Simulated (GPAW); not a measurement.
Consider LiCuO2 (Pnnm).

```cif
data_structure
_symmetry_space_group_name_H-M 'P 1'
_symmetry_Int_Tables_number 1
_cell_length_a 5.1494
_cell_length_b 5.3381
_cell_length_c 2.7562
_cell_angle_alpha 90.000
_cell_angle_beta 90.000
_cell_angle_gamma 90.000
_cell_volume 75.76
loop_
_atom_site_label
_atom_site_type_symbol
_atom_site_fract_x
_atom_site_fract_y
_atom_site_fract_z
_atom_site_occupancy
Cu1 Cu 0.50000 0.50000 0.00000 1
Cu2 Cu 0.00000 0.00000 0.50000 1
O3 O 0.30360 0.35641 0.50000 1
O4 O 0.80360 0.14358 0.00000 1
O5 O 0.69640 0.64358 0.50000 1
O6 O 0.19640 0.85642 0.00000 1
Li7 Li 0.50000 0.00000 0.50000 1
Li8 Li 0.00000 0.50000 0.00000 1
```

Absorber: atom 7, with 2 O at 2.15 Å and 4 O at 2.22 Å (distorted octahedral, site symmetry 2/m). Method: GPAW, LDA, full core hole (charged cell), 16-atom cell with 5.5 Å between holes, 4×4×4 k points, dipole transitions, Gaussian full width 0.9 eV up to 4 eV, rising linearly to 3.5 eV at 25 eV.

**Question.** Where do the maxima of the Li K edge fall?

Main maxima up to 24 eV above the zero (height): 6.3 eV (4.15), 9.6 eV (1.78) and 13.9 eV (0.98). A K edge sees empty p states on the absorber. The total-energy difference plus the lowest empty eigenvalue puts the zero at 52.32 eV. The tabulated edge of the element is 54.7 eV. The functional and the charged cell's background leave an error in such absolute values: in the free atom LDA prices this hole 1.0 eV below PBE (computed apart), and PBE is itself good to a few eV.

The Li K spectrum (energy from the lowest empty level; intensity scaled to a mean of 1 over the first 20 eV; polarised curves are means over the symmetry-equivalent atoms):

```csv
E (eV),isotropic,ε ∥ x,ε ∥ y,ε ∥ z
-2.0,0.00,0.00,0.00,0.00
-1.0,0.00,0.00,0.00,0.00
0.0,0.07,0.10,0.05,0.05
1.0,0.04,0.03,0.02,0.06
2.0,0.00,0.00,0.00,0.00
3.0,0.00,0.00,0.00,0.00
4.0,0.03,0.03,0.02,0.05
5.0,1.10,0.50,0.28,2.50
6.0,3.92,2.94,3.21,5.62
7.0,3.08,4.32,3.65,1.27
8.0,1.53,1.94,2.05,0.59
9.0,1.62,2.05,1.93,0.89
10.0,1.70,1.76,2.23,1.10
11.0,1.11,1.06,1.40,0.85
12.0,0.87,0.85,0.72,1.02
13.0,0.91,0.67,0.74,1.32
14.0,0.97,0.57,0.88,1.47
15.0,0.86,0.61,0.81,1.17
16.0,0.70,0.62,0.66,0.82
17.0,0.53,0.55,0.45,0.58
18.0,0.40,0.48,0.29,0.42
19.0,0.33,0.44,0.24,0.32
20.0,0.30,0.42,0.24,0.25
21.0,0.29,0.41,0.26,0.20
22.0,0.30,0.40,0.29,0.20
23.0,0.33,0.41,0.33,0.24
24.0,0.34,0.40,0.34,0.29
25.0,0.35,0.37,0.35,0.34
26.0,0.38,0.35,0.40,0.38
27.0,0.43,0.33,0.50,0.45
28.0,0.49,0.35,0.58,0.54
29.0,0.53,0.38,0.60,0.62
30.0,0.55,0.43,0.57,0.65
31.0,0.56,0.49,0.55,0.64
32.0,0.57,0.54,0.55,0.61
```

The hole lies in one spin channel, while the script sums the empty states of both and takes the lower zero; where the two channels are split, this blurs and shifts the curve. The starting moments shrank to 0.00 μB or less, so this is hardly a magnetic state. The holes are only 5.5 Å apart, so the shape is probably not converged with cell size; no larger cell was run here. The mesh is coarse (0.36 Å⁻¹ between points), so small maxima may be mesh ripples. Lifetime broadening is put in by hand, and intensities beyond about 20 eV depend on it and on the partial waves; weight that the partial waves miss at high energy is lost. The structure is a computed Materials Project entry and may be a hypothetical form.

What the underlying runs cost (GPAW, LDA, spin-polarised, LiCuO2, cutoff 500 eV), all on 4 MPI ranks of Intel Xeon Platinum 8488C (Sapphire Rapids), shared host:

| run | atoms | k-mesh | spectrum's k-mesh | empty bands | core hole | wall time |
| --- | --- | --- | --- | --- | --- | --- |
| SCF | 8 | 4×4×7 | – | – | – | 35 s |
| core-level spectrum | 16 | 3×3×3 | 4×4×4 | 93 | FCH | 3.4 min |

[Banner, clock and machine lines of the logs are left out without a mark of their own.]

[Logs are printed without paths, hosts, clocks, repeated set-up lines and the standing remarks that a program may print on its own settings, such as how far it seeks lower states.]

[Hosts, paths, dates, database ids (printed as entryN), source tags and the programs' standing remarks are cut or masked in the printed files.]

[Lists of maxima count a maximum above −3 eV only where it reaches 4 % of the highest in the window and stands out from its surroundings by 2 % of it (1.5 % where it reaches 55 %); shoulders and weaker maxima are passed over, and of the rest the first, up to two pre-edge ones and the few strongest are named.]
